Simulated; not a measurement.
ZnO (P6_3mc):

```yaml
crystal:
  lattice:
    - [3.24931, 0.00000, 0.00000]
    - [-1.62465, 2.81398, 0.00000]
    - [0.00000, 0.00000, 5.20571]
  atoms:
    - { symbol: Zn, position: [0.66667, 0.33333, 0.00000] }
    - { symbol: Zn, position: [0.33333, 0.66667, 0.50000] }
    - { symbol: O, position: [0.33333, 0.66667, 0.87901] }
    - { symbol: O, position: [0.66667, 0.33333, 0.37901] }
```

How large are the leading components of χ(2) far below the gap, by density functional theory with PBE, without spin-orbit coupling?

By program:

```
component  unnamed, PBE, with local fields (pm/V)
      xxz                                   41.2
      yyz                                   41.2
      zzz                                   99.6
```

Sizes are given without sign. The space group P6_3mc has no centre of inversion. A semilocal gap that is too small makes χ(2) too large.

Measured cost of the runs behind these results (PBE, ZnO, 4 atoms, k-mesh 8×8×5, cutoff 420 eV), all on 4 threads of Arm Neoverse V1, shared host:

| run | wall time |
| --- | --- |
| SCF and bands | 5.2 s |
| dielectric response | 7 min |

[Logs are printed without paths, hosts, clocks, repeated set-up lines and the standing remarks that a program may print on its own settings, such as how far it seeks lower states.]
